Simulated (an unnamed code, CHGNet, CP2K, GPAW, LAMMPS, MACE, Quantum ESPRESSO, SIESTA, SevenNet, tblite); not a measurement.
## Water on Al(111) at 330 K (96 atoms) in tblite

Wanted: tblite inputs and outputs for water on Al(111) at 330 K (96 atoms), checked against a plane-wave reference.

Main program and level: tblite 0.8.0; the method is named at each step.

### 1. The structure

The cell holds 96 atoms: 36 Al, 20 O and 40 H. Its edges and angles: a = 8.591 Å, b = 9.920 Å, c = 23.017 Å, α = 90.0°, β = 90.0°, γ = 90.0°. It derives from Al (Al(111), 3 layers of 3 x 4 atoms, a = 4.05 A). 20 H2O placed at random, at 0.997 g/cm³, on a fixed slab of Al(111), 3 layers of 3 x 4 atoms, a = 4.05 Å, under 10 Å of vacuum; overlaps pushed apart, then 10 ps at 400 K with 12-6 metals of Heinz, Vaia, Farmer and Naik (J. Phys. Chem. C 112, 17281 (2008)); SPC/E water (Berendsen, Grigera and Straatsma, J. Phys. Chem. 91, 6269 (1987)). Snapshot after 20 ps at 330 K and fixed volume. Regions: solid, 36 atoms (36 Al); liquid, 60 atoms (20 O and 40 H). Vacuum lies along c.

The yardstick, on the same geometry:

```
method                 : Kohn-Sham DFT, PBE, SSSP efficiency 1.3.0 pseudopotentials, plane waves (Quantum ESPRESSO 7.5); sssp-pbe-1.3.0-efficiency, cutoffs 60/480 Ry, Γ point
r.m.s. force component : 0.4222 eV/Å
longest force          : 1.465 eV/Å
time                   : 16 min on 4 MPI ranks of Arm Neoverse N1, shared host
CPU time               : 64 min
```

### 2. GFN1-xTB

Method: GFN1-xTB tight binding, diagonalisation.

run.py

```python
import numpy as np
from ase.io import read
from tblite.ase import TBLite

atoms = read("structure.xyz")
atoms.calc = TBLite(method="GFN1-xTB", electronic_temperature=580, accuracy=1.0, max_iterations=250, mixer_damping=0.1, verbosity=1)
energy = atoms.get_potential_energy()
forces = atoms.get_forces()
print(f"energy {energy:.6f} eV")
print("forces (eV/A)")
for i, (a, f) in enumerate(zip(atoms, forces)):
    print(f"{i:4d} {a.symbol:2s} {f[0]:10.5f} {f[1]:10.5f} {f[2]:10.5f}")
print("charges (e)")
print(np.array2string(atoms.get_charges(), precision=4, suppress_small=True, max_line_width=110, threshold=100000))
```

structure.xyz

```xyz
96
Lattice="8.59135 0.00000 0.00000 0.00000 9.92043 0.00000 0.00000 0.00000 23.01741" Properties=species:S:1:pos:R:3 pbc="T T T"
Al 1.43192 0.82667 0.00000
Al 4.29568 0.82667 0.00000
Al 7.15952 0.82667 0.00000
Al 0.00000 3.30678 0.00000
Al 2.86384 3.30678 0.00000
Al 5.72760 3.30678 0.00000
Al 1.43192 5.78688 0.00000
Al 4.29568 5.78688 0.00000
Al 7.15952 5.78688 0.00000
Al 0.00000 8.26699 0.00000
Al 2.86384 8.26699 0.00000
Al 5.72760 8.26699 0.00000
Al 0.00000 1.65344 2.33834
Al 2.86384 1.65344 2.33834
Al 5.72760 1.65344 2.33834
Al 1.43192 4.13345 2.33834
Al 4.29568 4.13345 2.33834
Al 7.15952 4.13345 2.33834
Al 0.00000 6.61355 2.33834
Al 2.86384 6.61355 2.33834
Al 5.72760 6.61355 2.33834
Al 1.43192 9.09366 2.33834
Al 4.29568 9.09366 2.33834
Al 7.15952 9.09366 2.33834
Al 0.00000 0.00000 4.67645
Al 2.86384 0.00000 4.67645
Al 5.72760 0.00000 4.67645
Al 1.43192 2.48011 4.67645
Al 4.29568 2.48011 4.67645
Al 7.15952 2.48011 4.67645
Al 0.00000 4.96021 4.67645
Al 2.86384 4.96021 4.67645
Al 5.72760 4.96021 4.67645
Al 1.43192 7.44032 4.67645
Al 4.29568 7.44032 4.67645
Al 7.15952 7.44032 4.67645
O 6.28973 3.51560 12.14445
H 5.71729 3.75905 11.36162
H 5.79435 3.70677 12.99195
O 2.57655 2.08210 11.56648
H 3.37631 2.53209 11.16920
H 1.99723 2.76463 12.01233
O 0.18918 7.08418 10.89782
H 0.18574 6.23390 11.42400
H 0.61514 6.92347 10.00751
O 3.40260 6.18578 9.92235
H 3.50287 6.57953 9.00855
H 3.97204 6.69381 10.56844
O 3.57684 9.90317 9.87815
H 2.97845 0.62439 10.35806
H 4.48958 0.00962 10.28579
O 0.72743 7.76889 7.81349
H 0.21977 7.18408 7.18074
H 0.15696 8.54576 8.08003
O 5.98456 0.88966 7.37271
H 5.87829 9.83819 7.58286
[... 36 atom lines left out ...]
H 6.07975 8.16402 9.06748
O 0.33068 9.81508 11.31283
H 0.34872 8.81708 11.25114
H 1.26413 0.23928 11.41226
```

Command:

```sh
$ OMP_NUM_THREADS=1 python run.py > output.txt
```

What it wrote:

```text
------------------------------------------------------------
  cycle        total energy    energy error   density error
------------------------------------------------------------
      1     -159.0380452306  -1.5937702E+02   4.7585678E-01
      2     -159.5903395720  -5.5229434E-01   4.2239820E-01
      3     -126.6056158080   3.2984724E+01   3.3742274E-01
      4     -159.9018832710  -3.3296267E+01   9.1218687E-02
      5     -160.4099991446  -5.0811587E-01   6.3740878E-02
      6     -160.3005953416   1.0940380E-01   5.7336058E-02
      7     -159.7480588068   5.5253653E-01   3.6585612E-02
      8     -160.0134251329  -2.6536633E-01   3.2353098E-02
      9     -160.1546832451  -1.4125811E-01   2.5010106E-02
     10     -160.4210867185  -2.6640347E-01   8.4268089E-03
     11     -160.4313418743  -1.0255156E-02   6.7769436E-03
     12     -160.4340385667  -2.6966924E-03   5.3060347E-03
     13     -160.4356183955  -1.5798288E-03   4.7245297E-03
     14     -160.4383181668  -2.6997713E-03   3.4901412E-03
     15     -160.4392972722  -9.7910542E-04   3.0852302E-03
     16     -160.4398750198  -5.7774767E-04   2.7981773E-03
     17     -160.4405275703  -6.5255044E-04   2.4611650E-03
     18     -160.4424247960  -1.8972257E-03   1.0946052E-03
     19     -160.4427863712  -3.6157525E-04   5.7112981E-04
     20     -160.4428749774  -8.8606159E-05   2.6146971E-04
     21     -160.4428912368  -1.6259436E-05   2.0571236E-04
     22     -160.4429031771  -1.1940259E-05   7.8418534E-05
     23     -160.4429050468  -1.8696710E-06   3.4189119E-05
     24     -160.4429044501   5.9660988E-07   4.7014227E-05
     25     -160.4429053732  -9.2307539E-07   7.4645125E-06
------------------------------------------------------------
energy -4365.873833 eV
forces (eV/A)
   0 Al    0.04239    0.01505   -0.17610
   1 Al    0.00097    0.03077   -0.26740
   2 Al   -0.00623   -0.00685   -0.25671
   3 Al    0.01791    0.02680   -0.21752
   4 Al   -0.04439    0.00870   -0.22229
   5 Al    0.03183    0.01581   -0.22542
   6 Al    0.03307    0.05059   -0.26450
   7 Al    0.01809    0.05687   -0.24395
   8 Al   -0.04585    0.03454   -0.23072
   9 Al   -0.00096    0.04332   -0.29866
  10 Al   -0.03864    0.04807   -0.27713
  11 Al    0.04265    0.02954   -0.28996
  12 Al    0.00603    0.02968    0.08817
  13 Al    0.07489   -0.02841    0.01000
  14 Al   -0.04545   -0.01088    0.06367
  15 Al   -0.00865    0.02036    0.02944
  16 Al   -0.01152   -0.00023    0.06605
  17 Al   -0.00117   -0.02950    0.03779
  18 Al    0.07319    0.02764   -0.01930
  19 Al   -0.04199    0.00095   -0.01148
  20 Al   -0.00548    0.03591    0.02538
  21 Al   -0.06142   -0.03692   -0.00309
  22 Al   -0.01146    0.07350    0.02735
  23 Al    0.01896   -0.02785    0.00173
[...]
88 H     1.09192    0.43735   -0.57564
  89 H    -0.21344   -0.52583    1.10186
  90 O     0.06922   -0.00494    0.78672
  91 H     0.83236    0.03534    0.40724
  92 H    -0.54920    0.02560   -0.72661
  93 O     1.40539   -0.36860   -0.11378
  94 H     0.21859    1.19589    0.07597
  95 H    -1.30639   -0.58554   -0.07212
charges (e)
[-0.0226 -0.0254 -0.0225 -0.0198 -0.0208 -0.0241 -0.0318 -0.0181 -0.0255 -0.0257 -0.0254 -0.0265  0.0283
  0.0224  0.0219  0.0298  0.0299  0.0234  0.0358  0.0337  0.0315  0.0384  0.0316  0.0258 -0.0288 -0.0321
  0.0136 -0.0212  0.023   0.0088 -0.0249 -0.032  -0.0208 -0.043  -0.0634 -0.0137 -0.6824  0.3563  0.3403
 -0.7203  0.3498  0.3411 -0.6707  0.3515  0.3534 -0.7192  0.3603  0.3288 -0.6899  0.3415  0.3527 -0.6557
  0.3284  0.3303 -0.6859  0.3677  0.3729 -0.6977  0.3436  0.3648 -0.7078  0.3424  0.3493 -0.6821  0.3498
  0.3585 -0.6797  0.368   0.3578 -0.6571  0.3721  0.2634 -0.6614  0.3617  0.3469 -0.6589  0.3366  0.3451
 -0.6659  0.3212  0.364  -0.6642  0.2916  0.3625 -0.7238  0.3371  0.3485 -0.6911  0.3408  0.3359 -0.6935
  0.3837  0.3601 -0.6987  0.3551  0.3405]
```

Banners, paths, timers and routine set-up lines are dropped from the logs unmarked, and long logs keep their key lines alone; longer cuts are marked.

Against the reference:

| Item | Value |
| --- | --- |
| r.m.s. force component | 0.5159 eV/Å |
| r.m.s. difference of force components | 373 meV/Å |
| longest difference of force vectors | 1224 meV/Å |
| force difference over r.m.s. force | 88.36 % |
| slope of forces against the reference's | 0.8562 |
| correlation of force components | 0.7007 |

Length of the force difference by element (eV/Å):

```
element  atoms  mean  most
     Al     36  0.59   1.2
      H     40  0.53   1.1
      O     20  0.66   1.2
```

The surroundings of H39, which bears the longest force, nearest first, numbered as they follow in the input and with coordinates relative to it.

```
atom      x      y      z  distance (Å)  bonds  Mulliken charge (e)     Fx     Fy  Fz (eV/Å)
 H39   0.00   0.00   0.00          0.00      1                 0.34   0.68  -0.27      -1.65
 O37   0.50  -0.19  -0.85          1.00      2                -0.68  -0.94   0.54       0.63
 H38  -0.08   0.05  -1.63          1.63      1                 0.36   0.32  -0.28       0.95
 H86   0.44  -2.00  -1.40          2.48      1                 0.34   0.48  -1.14      -0.52
 H89   2.40   0.05  -1.32          2.74      1                 0.34   1.09   0.44      -0.58
 O64  -1.43  -0.22  -2.83          3.18      2                -0.68   0.08   0.50      -1.04
 H41  -2.42  -1.17  -1.82          3.25      1                 0.35  -1.06  -0.26       0.46
 O85   0.59  -2.88  -1.85          3.47      2                -0.72   0.27   0.52       0.38
 H66  -2.02   0.58  -2.91          3.59      1                 0.36   0.72  -0.63      -0.32
 O88   3.31   0.37  -1.58          3.68      2                -0.69  -0.97   0.26      -0.60
```

Atoms are counted from 1 here, from 0 in the log.

Forces lie 88 % from the reference's.

### 3. Summary of results

* force difference from the reference: tblite GFN1-xTB, 88 %

In words: Tight binding differs by 88 % (tblite GFN1-xTB); it is another model, with fitted parameters of its own, and the xTB methods hold dispersion. One electronic-structure run, tblite GFN1-xTB, at 88 %: too far off to be of use. Periodic xTB results under one method name differ between programs and library versions. The network of contacts between molecules at the start is that of the classical potential that made the cell, and needn't be the one that DFT or experiment would give. The reference's PBE has no dispersion term, which matters for the binding between molecules or layers. The electronic-structure runs sample only Γ, in a cell whose shortest periodic width is 9 Å.

[Also dropped from logs without a mark: logging warnings of Python, and SIESTA's first energy breakdown and zero terms.]

[Logs are printed without paths, hosts, clocks, repeated set-up lines and the standing remarks that a program may print on its own settings, such as how far it seeks lower states.]

[Hosts, paths, dates, database ids (printed as entryN), source tags and the programs' standing remarks are cut or masked in the printed files.]
